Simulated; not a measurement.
**glassy nearly rigid 77ZrO2-23SiO2 (mol %) at 1800 K (90 atoms): close-ups with forces and charges**

Density of this cell: 4.39 g/cm³. The cell holds 90 atoms: 23 Zr, 7 Si and 60 O. Cell: a = 10.716 Å, b = 10.716 Å, c = 10.716 Å, α = 90.0°, β = 90.0°, γ = 90.0°. 90 atoms (23 Zr, 7 Si, 60 O) placed at random at 4.39 g/cm³, melted at 4000 K for 10 ps at fixed volume with the Morse and Coulomb pair potential with partial charges (Pedone, Malavasi, Menziani, Cormack and Segre, J. Phys. Chem. B 110, 11780 (2006)). Snapshot at the end of a hold of 10 ps at 1800 K and fixed volume.

Method: Kohn-Sham DFT, PBE, PAW (set soft_2), plane waves (cutoff 420 eV, Γ point, fermi-dirac smearing of 0.155 eV), at the geometry as built.

The whole cell was solved; only parts of it are printed.

A closer look about O43, which has 4 bonded neighbours where the commonest count for O is 3: 34 atoms, nearest first, numbered in the order of the input, with positions taken from that point.

| atom | x | y | z | distance (Å) | bonds | Löwdin charge (e) | Fx | Fy | Fz (eV/Å) |
| --- | --- | --- | --- | --- | --- | --- | --- | --- | --- |
| O43 | 0.00 | 0.00 | 0.00 | 0.00 | 4 | -0.64 | -1.65 | -0.04 | 0.41 |
| Zr6 | -0.17 | -0.72 | 1.96 | 2.10 | 8 | 1.51 | -0.02 | -0.50 | -1.44 |
| Zr23 | 0.33 | 1.88 | -0.90 | 2.11 | 6 | 1.37 | -1.38 | 2.82 | -0.18 |
| Zr17 | 1.95 | -0.70 | -0.66 | 2.18 | 6 | 1.40 | -1.60 | -2.10 | -0.08 |
| Zr4 | -2.44 | -0.14 | -0.36 | 2.48 | 6 | 1.49 | 2.86 | 0.77 | -0.80 |
| O60 | 0.79 | -2.40 | 0.09 | 2.53 | 3 | -0.79 | -0.28 | -0.49 | 0.75 |
| O82 | 2.33 | 0.07 | 1.04 | 2.56 | 3 | -0.66 | 1.26 | -0.53 | 0.79 |
| O84 | -1.62 | 2.05 | 0.25 | 2.62 | 3 | -0.75 | -0.80 | -0.30 | 0.09 |
| O58 | -0.87 | 0.79 | -2.57 | 2.83 | 3 | -0.71 | -1.33 | -0.17 | -1.05 |
| O39 | -2.20 | -1.13 | 1.49 | 2.89 | 3 | -0.67 | -0.15 | 0.62 | -0.15 |
| O48 | 1.89 | 1.19 | -2.02 | 3.01 | 3 | -0.71 | -0.27 | -1.61 | -0.15 |
| O70 | -2.08 | -1.76 | -1.54 | 3.13 | 2 | -0.62 | -1.37 | 0.53 | -0.87 |
| O69 | 1.40 | 2.77 | 0.41 | 3.13 | 2 | -0.65 | 0.08 | 1.26 | 2.40 |
| O78 | 0.72 | -1.62 | -2.60 | 3.14 | 3 | -0.64 | 0.44 | 0.10 | -0.04 |
| O50 | -1.49 | 0.76 | 2.90 | 3.35 | 3 | -0.68 | 1.23 | 0.46 | 1.76 |
| O31 | 1.02 | 0.18 | 3.24 | 3.40 | 3 | -0.62 | -0.01 | 0.34 | 0.92 |
| Si28 | 0.21 | -3.98 | -0.24 | 4.00 | 4 | 1.68 | 1.46 | 2.86 | 7.62 |
| Zr20 | -0.27 | -0.62 | -3.98 | 4.04 | 6 | 1.43 | -0.64 | 1.17 | 1.88 |
| O63 | 3.67 | -0.72 | -1.63 | 4.08 | 3 | -0.62 | -0.24 | -1.23 | -0.41 |
| O37 | -3.56 | 1.08 | -1.87 | 4.17 | 3 | -0.68 | 0.35 | -1.71 | 0.12 |
| O75 | 0.10 | 3.57 | -2.18 | 4.18 | 2 | -0.75 | 3.29 | -0.40 | -1.53 |
| O62 | 1.34 | -2.69 | 3.08 | 4.30 | 3 | -0.68 | -3.51 | 1.55 | 2.09 |
| O88 | -0.95 | -1.89 | 3.83 | 4.37 | 3 | -0.73 | -2.17 | 3.03 | -2.22 |
| O83 | -1.24 | -4.16 | 0.60 | 4.38 | 2 | -0.78 | 4.98 | 2.06 | -1.97 |
| Zr9 | 2.92 | 0.80 | 3.19 | 4.40 | 6 | 1.49 | -1.35 | -1.09 | -1.81 |
| O71 | -4.44 | -0.49 | 0.34 | 4.48 | 3 | -0.61 | -0.04 | 0.56 | -0.01 |
| Zr14 | -2.43 | 3.42 | 1.65 | 4.51 | 6 | 1.49 | 0.28 | -1.65 | -2.93 |
| O35 | -0.42 | 3.67 | 2.60 | 4.52 | 4 | -0.73 | -0.16 | -0.21 | 1.87 |
| O80 | 0.40 | -4.30 | -1.67 | 4.63 | 2 | -0.79 | 0.31 | -1.00 | -6.78 |
| O40 | 2.96 | -3.33 | -1.73 | 4.78 | 3 | -0.69 | 0.95 | -0.41 | -1.25 |
| Zr11 | -0.22 | 2.00 | 4.38 | 4.82 | 7 | 1.50 | 0.25 | -1.96 | -1.40 |
| Zr13 | -2.50 | 2.02 | -3.65 | 4.87 | 6 | 1.56 | -0.59 | -0.29 | 0.79 |
| O56 | 1.88 | 2.52 | 3.74 | 4.88 | 3 | -0.69 | -0.50 | 1.75 | -0.88 |
| Zr15 | 1.68 | 4.09 | 2.23 | 4.95 | 6 | 1.56 | -0.38 | -0.38 | -3.10 |

The column of bonds counts only the pairs O-Zr within 2.82 Å, O-Si within 2.16 Å; other neighbours, such as metal atoms beside each other in a compound, aren't counted, and periodic images can show an atom twice.

The surroundings of Si27, which bears the longest force, nearest first, numbered as they follow in the input and with coordinates relative to it.

```
atom      x      y      z  distance (Å)  bonds  Löwdin charge (e)     Fx     Fy  Fz (eV/Å)
Si27   0.00   0.00   0.00          0.00      4               1.68   1.17  -6.17      -7.86
 O53   0.12   0.27   1.45          1.48      3              -0.76   1.77   1.57       6.97
 O88  -1.05   1.02  -0.49          1.54      3              -0.73  -2.17   3.03      -2.22
 O79  -0.42  -1.60  -0.16          1.66      2              -0.78  -0.24   0.16       0.21
 O62   1.24   0.21  -1.24          1.76      3              -0.68  -3.51   1.55       2.09
 Zr6  -0.28   2.19  -2.36          3.23      8               1.51  -0.02  -0.50      -1.44
Zr22   1.32  -0.51   2.97          3.29      7               1.51  -0.87  -1.27       2.86
 O36   2.33  -2.23  -0.83          3.33      3              -0.68   0.38  -1.33       0.85
Zr20  -0.37   2.29   2.42          3.35      6               1.43  -0.64   1.17       1.88
 O51  -2.36   1.45   1.90          3.36      3              -0.67   0.37  -0.27       0.23
 O31   0.91   3.09  -1.08          3.39      3              -0.62  -0.01   0.34       0.92
 Zr8   3.04  -0.28  -1.51          3.40      5               1.49   3.48  -2.16      -1.78
 Zr7  -2.64   2.24  -0.07          3.46      6               1.47   0.99   2.62       0.17
 O61  -3.22  -1.46   0.28          3.55      2              -0.71  -1.25  -1.39       1.77
Zr18  -1.96  -3.02  -0.11          3.60      6               1.47  -0.22   4.35       0.56
 O34   1.29  -2.58   2.38          3.74      3              -0.75   0.05  -0.23      -0.21
 O46   2.71   1.54   2.15          3.79      3              -0.66   0.63   1.06       0.26
 O86   3.07  -0.93   2.09          3.83      3              -0.61   0.45  -1.89      -1.74
 O73  -3.84   0.71  -0.36          3.93      3              -0.66  -1.35   0.79      -1.73
 O78   0.61   1.29   3.80          4.06      3              -0.64   0.44   0.10      -0.04
 O39  -2.31   1.78  -2.83          4.06      3              -0.67  -0.15   0.62      -0.15
 O76   0.93   3.69   1.44          4.07      3              -0.62  -0.70  -0.19       0.08
 O38  -1.47   3.64   1.24          4.12      4              -0.65  -1.86   0.37      -0.96
 O41  -2.76  -2.32  -2.00          4.13      3              -0.71   0.71  -2.08       0.17
 O83  -1.34  -1.25  -3.72          4.15      2              -0.78   4.98   2.06      -1.97
 O50  -1.59   3.67  -1.42          4.24      3              -0.68   1.23   0.46       1.76
 O60   0.69   0.51  -4.22          4.31      3              -0.79  -0.28  -0.49       0.75
 O74   1.36  -1.99  -3.64          4.36      3              -0.77  -0.36  -0.61      -0.52
Zr21   3.18  -3.04   1.00          4.51      6               1.57   2.71  -0.06       0.63
 O35  -0.52  -4.14  -1.72          4.51      4              -0.73  -0.16  -0.21       1.87
Zr15   1.58  -3.72  -2.09          4.55      6               1.56  -0.38  -0.38      -3.10
 O49   4.10   1.43  -1.36          4.55      3              -0.69   0.37   1.72      -0.76
Zr12  -3.20   0.27   3.29          4.60      5               1.54  -1.27   1.44       2.52
Si24  -2.83  -1.49  -3.41          4.67      4               1.71  -2.02  -1.29       1.94
```

The column of bonds counts only the pairs O-Zr within 2.82 Å, O-Si within 2.16 Å; other neighbours, such as metal atoms beside each other in a compound, aren't counted, and periodic images can show an atom twice.

The surroundings of Si25, one of the 7 Si atoms, nearest first, numbered as they follow in the input and with coordinates relative to it.

```
atom      x      y      z  distance (Å)  bonds  Löwdin charge (e)     Fx     Fy  Fz (eV/Å)
Si25   0.00   0.00   0.00          0.00      4               1.68   3.87  -2.96      -2.62
 O55  -0.20   0.33   1.48          1.53      3              -0.78  -0.66   1.52       5.53
 O52  -1.40  -0.36  -0.59          1.56      2              -0.77  -1.31  -0.96      -0.88
 O73   0.82   1.24  -0.69          1.64      3              -0.66  -1.35   0.79      -1.73
 O61   1.44  -0.94  -0.06          1.72      2              -0.71  -1.25  -1.39       1.77
 O49  -1.96   1.96  -1.69          3.24      3              -0.69   0.37   1.72      -0.76
 Zr3  -0.08   2.00  -2.59          3.27      6               1.55   0.26  -1.96       0.76
Zr12   1.46   0.80   2.96          3.40      5               1.54  -1.27   1.44       2.52
 O51   2.30   1.97   1.57          3.42      3              -0.67   0.37  -0.27       0.23
 Zr7   2.02   2.76  -0.40          3.45      6               1.47   0.99   2.62       0.17
Zr19  -1.95   0.98   2.69          3.46      6               1.44   0.41   0.94       1.54
 O86  -2.98  -0.41   1.76          3.48      3              -0.61   0.45  -1.89      -1.74
 O59   0.72   0.14  -3.41          3.49      2              -0.74  -0.52   0.81      -0.74
 O41   1.90  -1.80  -2.34          3.51      3              -0.71   0.71  -2.08       0.17
 Zr8  -3.02   0.24  -1.84          3.54      5               1.49   3.48  -2.16      -1.78
Zr18   2.71  -2.49  -0.44          3.71      6               1.47  -0.22   4.35       0.56
 O64  -1.25  -2.82   2.07          3.72      2              -0.63  -1.81  -0.05      -1.12
 O90  -1.43  -3.49  -0.60          3.82      2              -0.63  -1.55   0.10       1.22
 O47   0.25   3.68  -1.15          3.86      3              -0.69   0.82  -1.31      -1.57
Zr21  -2.88  -2.51   0.67          3.88      6               1.57   2.71  -0.06       0.63
 O88   3.61   1.54  -0.82          4.01      3              -0.73  -2.17   3.03      -2.22
 O68  -0.32   1.82   3.63          4.07      3              -0.68   2.14  -0.66      -0.48
```

The column of bonds counts only the pairs O-Zr within 2.82 Å, O-Si within 2.16 Å; other neighbours, such as metal atoms beside each other in a compound, aren't counted, and periodic images can show an atom twice.

A closer look about Zr23, whose charge lies farthest from its element's mean: 46 atoms, nearest first, numbered in the order of the input, with positions taken from that point.

```csv
atom,x,y,z,distance (Å),bonds,Löwdin charge (e),Fx,Fy,Fz (eV/Å)
Zr23,0.00,0.00,0.00,0.00,6,1.37,-1.38,2.82,-0.18
O69,1.06,0.89,1.31,1.91,2,-0.65,0.08,1.26,2.40
O48,1.56,-0.68,-1.12,2.04,3,-0.71,-0.27,-1.61,-0.15
O43,-0.33,-1.88,0.90,2.11,4,-0.64,-1.65,-0.04,0.41
O75,-0.24,1.69,-1.28,2.14,2,-0.75,3.29,-0.40,-1.53
O84,-1.95,0.17,1.15,2.27,3,-0.75,-0.80,-0.30,0.09
O58,-1.20,-1.08,-1.68,2.33,3,-0.71,-1.33,-0.17,-1.05
Zr17,1.62,-2.58,0.24,3.05,6,1.40,-1.60,-2.10,-0.08
Si30,1.30,2.06,-2.09,3.21,4,1.60,-5.04,1.20,2.10
O82,2.00,-1.80,1.94,3.32,3,-0.66,1.26,-0.53,0.79
Zr4,-2.78,-2.02,0.53,3.48,6,1.49,2.86,0.77,-0.80
O77,2.53,2.47,-1.06,3.69,3,-0.72,0.38,-0.04,1.05
Zr6,-0.51,-2.59,2.86,3.89,8,1.51,-0.02,-0.50,-1.44
O78,0.38,-3.50,-1.70,3.91,3,-0.64,0.44,0.10,-0.04
O54,2.08,1.13,-3.13,3.92,4,-0.77,1.52,-1.25,-1.90
Zr13,-2.84,0.15,-2.75,3.96,6,1.56,-0.59,-0.29,0.79
O35,-0.76,1.80,3.49,4.00,4,-0.73,-0.16,-0.21,1.87
Zr20,-0.60,-2.49,-3.09,4.01,6,1.43,-0.64,1.17,1.88
Zr15,1.35,2.21,3.12,4.06,6,1.56,-0.38,-0.38,-3.10
Zr14,-2.77,1.55,2.55,4.07,6,1.49,0.28,-1.65,-2.93
O37,-3.90,-0.80,-0.98,4.10,3,-0.68,0.35,-1.71,0.12
Zr10,2.44,-1.11,-3.17,4.15,6,1.48,1.79,0.44,2.41
O42,-3.60,1.72,-1.46,4.25,3,-0.75,-0.05,-0.74,-1.72
O76,0.70,-1.10,-4.07,4.27,3,-0.62,-0.70,-0.19,0.08
O63,3.33,-2.59,-0.74,4.29,3,-0.62,-0.24,-1.23,-0.41
O44,-3.05,2.89,0.89,4.29,3,-0.70,-2.19,1.59,-1.83
O50,-1.82,-1.11,3.80,4.36,3,-0.68,1.23,0.46,1.76
O74,1.13,3.95,1.58,4.40,3,-0.77,-0.36,-0.61,-0.52
O70,-2.41,-3.64,-0.65,4.41,2,-0.62,-1.37,0.53,-0.87
O60,0.46,-4.27,0.99,4.41,3,-0.79,-0.28,-0.49,0.75
O72,4.45,0.31,0.38,4.48,3,-0.76,-0.65,-0.32,0.59
O31,0.68,-1.70,4.14,4.52,3,-0.62,-0.01,0.34,0.92
O32,3.39,2.21,2.04,4.53,3,-0.77,0.33,0.05,-0.51
O39,-2.54,-3.01,2.38,4.60,3,-0.67,-0.15,0.62,-0.15
O80,0.07,4.54,-0.78,4.60,2,-0.79,0.31,-1.00,-6.78
O57,-1.60,1.42,-4.18,4.70,3,-0.70,0.24,0.10,-0.57
O66,4.20,-0.50,-2.04,4.70,3,-0.66,-0.12,0.03,-0.73
O34,1.06,3.35,-3.12,4.70,3,-0.75,0.05,-0.23,-0.21
O38,-1.70,-1.14,-4.27,4.73,4,-0.65,-1.86,0.37,-0.96
Zr5,4.36,1.44,-1.53,4.84,7,1.50,-0.12,0.36,-1.16
Si28,-0.12,4.86,0.66,4.90,4,1.68,1.46,2.86,7.62
O56,1.54,0.64,4.63,4.93,3,-0.69,-0.50,1.75,-0.88
Si29,-3.81,3.06,-0.68,4.94,4,1.68,-2.63,-2.68,3.45
Zr9,2.59,-1.08,4.08,4.95,6,1.49,-1.35,-1.09,-1.81
Si26,4.50,0.92,1.95,4.99,4,1.68,-2.30,4.25,-6.07
Zr2,3.14,3.92,0.42,5.04,6,1.58,0.00,1.28,2.03
```

The column of bonds counts only the pairs O-Zr within 2.82 Å, O-Si within 2.16 Å; other neighbours, such as metal atoms beside each other in a compound, aren't counted, and periodic images can show an atom twice.

Neighbours are counted within 2.82 Å (O-Zr), 2.16 Å (O-Si).

Length of the force by element and coordination:

```csv
element,coordination,atoms,mean length of the force (eV/Å),spread,least,most
O,all,60,2.16,1.66,0.315,7.36
O,2,15,2.80,1.75,0.356,6.86
O,3,41,1.94,1.65,0.315,7.36
O,4,4,2.11,0.389,1.70,2.74
Si,all,7,6.49,2.16,3.09,10.1
Zr,all,23,2.76,0.847,1.03,4.47
Zr,5,2,3.82,0.649,3.17,4.47
Zr,6,17,2.79,0.734,1.03,4.39
Zr,7,3,2.29,0.835,1.22,3.25
Zr,8,1,1.53,0,1.53,1.53
```

Löwdin charges by element and coordination (they lack the spilled electrons, 0.045 e an atom on average):

| element | coordination | atoms | mean charge (e) | spread | least | most |
| --- | --- | --- | --- | --- | --- | --- |
| O | all | 60 | -0.699 | 0.0533 | -0.789 | -0.607 |
| O | 2 | 15 | -0.709 | 0.0621 | -0.787 | -0.616 |
| O | 3 | 41 | -0.696 | 0.0493 | -0.789 | -0.607 |
| O | 4 | 4 | -0.698 | 0.0532 | -0.769 | -0.642 |
| Si | all | 7 | 1.67 | 0.0301 | 1.60 | 1.71 |
| Zr | all | 23 | 1.49 | 0.0536 | 1.37 | 1.58 |
| Zr | 5 | 2 | 1.51 | 0.0251 | 1.49 | 1.54 |
| Zr | 6 | 17 | 1.49 | 0.0607 | 1.37 | 1.58 |
| Zr | 7 | 3 | 1.50 | 0.006 | 1.50 | 1.51 |
| Zr | 8 | 1 | 1.51 | 0 | 1.51 | 1.51 |

The force components of 1.9 eV/Å r.m.s. hold both thermal displacement and the mismatch between the potential that made the cell and DFT. The network of bonds at the start is that of the classical potential that made the cell, and needn't be the one that DFT or experiment would give. Only the Γ point is sampled, in a cell whose shortest periodic width is 11 Å. The Löwdin charges lack the electrons that the projection spills, 0.045 e an atom on average.

Run time: 26 s on 4 threads of Arm Neoverse V2, shared host (SCF and DOS, PBE, Zr23Si7O60, 90 atoms, k-mesh 1×1×1, cutoff 420 eV).

[Logs are printed without paths, hosts, clocks, repeated set-up lines and the standing remarks that a program may print on its own settings, such as how far it seeks lower states.]

[Hosts, paths, dates, database ids (printed as entryN), source tags and the programs' standing remarks are cut or masked in the printed files.]
